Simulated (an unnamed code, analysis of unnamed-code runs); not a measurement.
## Where C_Si puts its levels in the gap of SiC (F-43m)

Aim: at which Fermi levels does C_Si in SiC (F-43m) change its charge? The model is a cell of 54 host atoms with 1 Si taken out and 1 C put in.

Program: the unnamed code. Level of theory: place-levels on PBE runs: charge-transition levels and formation energies with image-charge correction and potential alignment at the atomic sites; PAW set soft_1. Results are calculated unless marked as measured.

Experimental background.

For SiC, cubic 3C zincblende (literature value), “Insight into the structural, elastic and electronic properties of a new orthorhombic 6O-SiC polytype” (2020, pmc:7200658) quotes earlier work: band gap (indirect gap) 2.4 eV [literature value; measurement temperature and method not stated].

## Step 1: The starting structure

The cell holds 54 atoms: 26 Si and 28 C. Its edges and angles: a = 9.290 Å, b = 9.290 Å, c = 9.290 Å, α = 60.0°, β = 60.0°, γ = 60.0°. It derives from SiC (space group F-43m). Nearest the centre at fractional (0.333, 0.667, 0.667): C35 at 0.00 Å, C18 at 1.90 Å, C36 at 1.90 Å, C30 at 1.90 Å, C34 at 1.90 Å, Si25 at 3.10 Å, Si17 at 3.10 Å, Si13 at 3.10 Å.

Screening for the image-charge correction: ε∞ = 7.06, ε0 = 10.43, computed on the host (DFPT, PBEsol, on the r2SCAN cell), and a cell off the functional's own equilibrium shifts the ionic part.

The cell's shortest repeat is 9.3 Å.

## Step 2: The runs of each charge state

A transition level is the Fermi level at which two charge states cost the same, so each charge needs its own total energy, at its own relaxed structure.

Random displacements of about 0.05 Å break the site symmetry at the start, so that the relaxation can reach a distorted minimum if there is one. Forces are taken at the zone centre alone. The cell holds 1 electron more than the neutral one, with a uniform background that keeps it neutral on the whole. The electron count is odd, so at least one spin is unpaired; this run locks the moment at 1 μB.

The sampling was tested on the host first: at the k-points planned (1x1x1 Gamma-centred) its energy lies 0.250 eV an atom from the dense-mesh value, so the final energies take a denser sampling.

One state's input; the others differ in charge, spin, start and seed, and in occupations where the table says so.

File qm1_M1.relax_smeared/input.yaml:

```yaml
crystal:
  lattice:
    - [0.0, 6.56908479, 6.56908479]
    - [6.56908479, 0.0, 6.56908479]
    - [6.56908479, 6.56908479, 0.0]
  atoms:
    - { symbol: Si, position: [0.0, 0.0, 0.0] }
    - { symbol: C, position: [0.08333333, 0.08333333, 0.08333333] }
[... 1 atom line left out ...]
    - { symbol: C, position: [0.08333333, 0.08333333, 0.41666667] }
    - { symbol: Si, position: [0.0, 0.0, 0.66666667] }
    - { symbol: C, position: [0.08333333, 0.08333333, 0.75] }
[... 6 atom lines left out ...]
    - { symbol: Si, position: [0.0, 0.66666667, 0.0] }
    - { symbol: C, position: [0.08333333, 0.75, 0.08333333] }
[... 2 atom lines left out ...]
    - { symbol: Si, position: [0.0, 0.66666667, 0.66666667] }
    - { symbol: C, position: [0.08333333, 0.75, 0.75] }
[... 2 atom lines left out ...]
    - { symbol: Si, position: [0.33333333, 0.0, 0.33333333] }
[... 1 atom line left out ...]
    - { symbol: Si, position: [0.33333333, 0.0, 0.66666667] }
[... 1 atom line left out ...]
    - { symbol: Si, position: [0.33333333, 0.33333333, 0.0] }
[... 3 atom lines left out ...]
    - { symbol: Si, position: [0.33333333, 0.33333333, 0.66666667] }
    - { symbol: C, position: [0.41666667, 0.41666667, 0.75] }
    - { symbol: Si, position: [0.33333333, 0.66666667, 0.0] }
[... 1 atom line left out ...]
    - { symbol: Si, position: [0.33333333, 0.66666667, 0.33333333] }
    - { symbol: C, position: [0.41666667, 0.75, 0.41666667] }
    - { symbol: C, position: [0.33333333, 0.66666667, 0.66666667] }
    - { symbol: C, position: [0.41666667, 0.75, 0.75] }
[... 10 atom lines left out ...]
    - { symbol: Si, position: [0.66666667, 0.33333333, 0.66666667] }
[... 3 atom lines left out ...]
    - { symbol: Si, position: [0.66666667, 0.66666667, 0.33333333] }
[... 1 atom line left out ...]
    - { symbol: Si, position: [0.66666667, 0.66666667, 0.66666667] }
    - { symbol: C, position: [0.75, 0.75, 0.75] }
  host:
    repeats: [3, 3, 3]
    atoms:
      - { symbol: Si, position: [0.0, 0.0, 0.0] }
      - { symbol: C, position: [0.25, 0.25, 0.25] }
total_charge: -1
basis:
  ecutwfc: 420
  xc_grid: 2
hamiltonian:
  xc: pbe
  pseudopotentials: { kind: paw, paw: { folder: soft_1 } }
kpoints:
  mp_grid: { grid: [1, 1, 1] }
magnetization:
  spin_polarized: true
  initial_magnetization: 1
  spin_locking: { lock_magnetization: hard }
scf:
  occupations: { method: fermi_dirac, width: 0.01 }
  max_iter: 80
output:
  forces: true
  charged_corrections:
    epsilon: 7.06
    static_epsilon: 10.43
    defect_position: [0.333333, 0.666667, 0.666667]
relax:
  f_tol: 0.01
  max_steps: 80
  random_displacement: { amplitude: 0.05, seed: 1924 }
checkpoint:
  write: "../qm1_M1.relax_smeared.run"
  compress: false
  write_wavefunctions: true
  write_every: 100000
```

Command:

```
> dft run input.yaml --threads 4 --pin off --max-ram 7536MiB --backend cpu --events-out ev --progress --plain --runs-dir out
```

The relaxed structure is kept and the sampling changed to a 2×2×2 shifted mesh.

The run of this state that the levels use, under PBE:

File qm1_M1.point/input.yaml:

```yaml
crystal:
  checkpoint: "../qm1_M1.relax_smeared.run"
  host: checkpoint
total_charge: -1
basis:
  ecutwfc: 420
  xc_grid: 2
hamiltonian:
  xc: pbe
  pseudopotentials: { kind: paw, paw: { folder: soft_1 } }
kpoints:
  mp_grid: { grid: [2, 2, 2], shift: [0.5, 0.5, 0.5] }
magnetization:
  spin_polarized: true
  initial_magnetization: 1
  spin_locking: { lock_magnetization: hard }
scf:
  occupations: { method: fermi_dirac, width: 0.01 }
  max_iter: 80
output:
  forces: true
  eigenvalues: true
  charged_corrections:
    epsilon: 7.06
    static_epsilon: 10.43
    defect_position: [0.333333, 0.666667, 0.666667]
  eigenstates: { localisation: true }
  populations: true
  efg: {}
  band_densities: [{ bands: [v1, v1] }, { bands: [c1, c1] }]
  write_density: true
  write_potential: true
  volumetric_format: npy
  elf: true
checkpoint:
  read: "../qm1_M1.relax_smeared.run"
  write: "../qm1_M1.point.run"
  compress: false
  write_wavefunctions: false
  write_every: 100000
```

Relaxations under PBE at the zone centre alone; times on 4 threads of Arm Neoverse V2, shared host:

```csv
charge,moment (μB),occupations,outcome,steps,largest displacement against the far atoms (Å),time
−1,1,fermi-dirac,converged,5,0.19,21 s
0,0,fermi-dirac,converged,5,0.19,8.7 s
```

Single points under PBE at a 2×2×2 shifted mesh; times on 4 threads of Arm Neoverse V2, shared host:

```csv
charge,moment (μB),occupations,outcome,time
−1,1,fermi-dirac,converged,64 s
0,0,fermi-dirac,converged,24 s
```

Distances (Å) from C35 to the nearest atoms after relaxation with PBE:

```csv
charge,moment (μB),1.,2.,3.,4.,5.,6.
−1,1,C 1.70,C 1.70,C 1.70,C 1.70,Si 3.05,Si 3.05
0,0,C 1.70,C 1.70,C 1.70,C 1.70,Si 3.06,Si 3.06
```

## Step 3: place-levels, PBE

A charged cell interacts with its images and the background, and its potential has another zero than the host's. place-levels removes the first by a point-charge model, screened by the static dielectric constant since the ions have relaxed around the charge, and the second by comparing potentials at atoms far from the defect.

The host is a run of the defect-free crystal in the same cutoffs, grids and k-points, so that basis and sampling errors cancel in part in the differences. Its band edges come from a run of the primitive cell that searches the zone for them. Chemical potentials are energies per atom of Si (diamond) and C (diamond), run with the same functional and cutoff. Carbon is taken as diamond, which semilocal functionals can put about 0.1 eV an atom over graphite.

File levels.point.yaml:

```yaml
host:
  run: host.point.run
  levels_from: { run: edges.point.run }
states: [qm1_M1.point.run, q0.point.run]
geometry_from:
  qm1_M1.point.run: qm1_M1.relax_smeared.run
  q0.point.run: q0.relax_smeared.run
chemical_potentials:
  Si:
    energy: -635.811046
    dataset: <sha256 of the dataset>
  C:
    energy: -250.80737
    dataset: "<sha256 of the dataset>"
epsilon: 7.06
static_epsilon: 10.43
vertical:
  - { from: qm1_M1.point.run, to: qm1_M1.point_neutral.run }
```

Command:

```
> dft place-levels levels.point.yaml -- --threads 4 --pin off --max-ram 7536MiB
```

Numbers of over 12 decimals in the logs are rounded to 6 here.

Output:

```text
[... repeated set-up lines and file paths are left out, and long positions are rounded to six places ...]
(0/-1) 1.467 eV above the valence edge (+2.189 eV without the band-filling correction), in the conduction band
formation energy of charge 0: +3.656 eV with the Fermi level at the valence edge
formation energy of charge -1: +5.124 eV with the Fermi level at the valence edge
vertical -1 to 0: no energy, since no alignment is typed
  the change from vertical[0].from (qm1_M1.point.run) to vertical[0].to (qm1_M1.point_neutral.run): by its potential at epsilon 7.06 it stands at 0.143 0.483 0.491, with an rms radius of about 6.2 Å (3.6 3.6 3.6 Å across the planes of the cell's vectors); [...]
  edges by pbe of host.levels_from (edges.point.run), its mesh sampled to repeats of 34.06 Å (the valence edge +0.095 eV and the conduction edge -0.467 eV from those of the host's own run), gap 1.373 eV; the host is sampled to repeats of 18.58 Å
  the defect's cells are sampled to repeats of 18.58 Å, like sampling
  charge 0: +0.000 eV for its dipole among its images, +0.000 omitted
  charge -1: -23553.2540 eV with its correction of +0.319 eV, at epsilon 10.43, aligned at sites: -0.0785 eV, mean over 19 atomic sites at or beyond 4.65 Å from the defect at [0.3333, 0.6667, 0.6667], with +0.000000 for the charge's moments and without [...]
  of states[1] (q0.point.run): its alignment with the host at atomic sites is doubtful: the mean over the far sites moves by -0.1471 eV from their farther parts to their nearer, more than 0.05 eV. [...]
  of states[0] (qm1_M1.point.run): it parts from the run at its places by a charge that spreads by about 3.6 Å along one vector (1.3 Å or more is wide), by its potential at epsilon 7.06, taken for that of held ions (one typed too small widens it), where the [...]
  of vertical[0].from (qm1_M1.point.run): its moments are held at its close (magnetization.spin_locking), by a field of 0.186 eV a Bohr magneton, and its energy and levels are of the state that this holds: a run that lets them go can end lower; [...]
```

The job ended after 0.18 s (4 threads of Arm Neoverse V2, shared host).

Levels between the charges placed, in eV above the valence top:

```csv
,gap (eV),(0/−1)
PBE,1.37,1.47
```

Corrections by state:

```csv
charge,moment (μB),image terms and alignment (eV),band filling (eV),ε used,"over the lowest of its charge, as the program ranks them, band filling apart (eV)"
0,0.0,0.000,-,-,0.000
−1,1.0,0.319,-0.721,10.43,0.000
```

The charged structures listed were also run neutral, and place-levels reads from each pair, by the potential or the spins, how wide the charge is by which they differ; that can be the carrier of either run.

```csv
charge,rms radius (Å),spread where it is widest against the cell (Å),wide from (Å),reading
−1,6.2,3.60,1.31,wide
```

The neutral runs of these pairs need not share the spin of the lowest neutral state, and very wide values only mean spread over the cell.

From the program's caveats on the states, each cut to its opening words:

- charge 0: its alignment with the host at atomic sites is doubtful: the mean over the far sites moves by -0.1471 eV from their farther parts to their nearer, more than [...]
- charge −1 (1 μB): it parts from the run at its places by a charge that spreads by about 3.6 Å along one vector (1.3 Å or more is wide), by its potential at epsilon 7.06, taken [...]
- charge −1 (1 μB): a band-filling correction moves a carrier to the host's band edge, which changes its energy by -0.721 eV
- charge −1 (1 μB): its alignment with the host at atomic sites is doubtful: the mean over the far sites moves by -0.1681 eV from their farther parts to their nearer, more than [...]
- charge −1 (1 μB): the host's ions (past the first shell or, of a walk that freed a part, those that it held) aren't shown at rest: they stand up to 0.052 Å off their sites, 2.68 [...]
- charge −1 (1 μB): its moments are held at its close (magnetization.spin_locking), by a field of 0.186 eV a Bohr magneton, and its energy and levels are of the state that this [...]

The host's formation energy from the elements is -0.272 eV per atom; it sets how far the chemical potentials can move.

Formation energies (eV), C-rich (Δμ(C) = 0.00 eV, Δμ(Si) = -0.54 eV):

```csv
charge,Fermi level at the valence top,at the conduction bottom
0,3.11,3.11
−1,4.58,3.21
```

Formation energies (eV), Si-rich (Δμ(Si) = 0.00 eV, Δμ(C) = -0.54 eV):

```csv
charge,Fermi level at the valence top,at the conduction bottom
0,4.20,4.20
−1,5.67,4.29
```

## Step 4: Outcome

- gap of the host: 1.37 eV (PBE)
- level (0/minus 1): 1.47 eV above the valence top, past the conduction bottom (2.19 eV above the valence top without the band-filling term)
- lowest of the charges placed, just above the valence top (0.02 eV): 0
- lowest of the charges placed, just below the conduction bottom (0.02 eV): 0
- lowest formation energy at mid-gap of the charges run, C-rich: 3.11 eV
- lowest formation energy at mid-gap of the charges run, Si-rich: 4.20 eV

Of the charges placed (−1 and 0), 0 is the lowest from 0.02 eV above the valence top to 0.02 eV below the conduction bottom, a gap of 1.37 eV. Charges above 0 were not placed, so these runs say nothing of levels that involve them. States placed: 0 at 0 μB; −1 at 1 μB. Other spin states or structures, where not listed, weren't placed. The program finds carriers beyond a band edge of the host and adds a band-filling term at charge −1 (-0.72 eV); steps to such a charge show no bound level, and a defect level inside a band would be read the same way. The program doubts the alignment of potentials for at least one state, a sign that the cell is small. Limits: PBE makes the gap too small and tends to spread out bound carriers; force components of up to 0.28 eV/Å remain in a run at the final settings.

Comparison with the measured values:

| quantity | measured | PBE |
| --- | --- | --- |
| band gap (least gap of the host) (eV) | 2.4 | 1.37 (-1.03 eV) |

Measured values from pmc:7200658 (2020).

**Verdict.** The band gap is off by -1.03 eV: a clear miss. Local and semilocal functionals usually give gaps below the measured ones. Zero-point and thermal motion shift the measured gap.

[Logs are printed without paths, hosts, clocks, repeated set-up lines and the standing remarks that a program may print on its own settings, such as how far it seeks lower states.]

[Hosts, paths, dates, database ids (printed as entryN), source tags and the programs' standing remarks are cut or masked in the printed files.]

[Where a table of states has a column of steps, it counts the stored structures, which are thinned; the runs took as many ionic steps or more.]

[A defect's name tells the site on which it was built; relaxed atoms can leave that site.]

[For some hosts the program warned that the k-mesh of the response run may be too coarse for force constants and the static dielectric constant; such warnings are not shown here.]
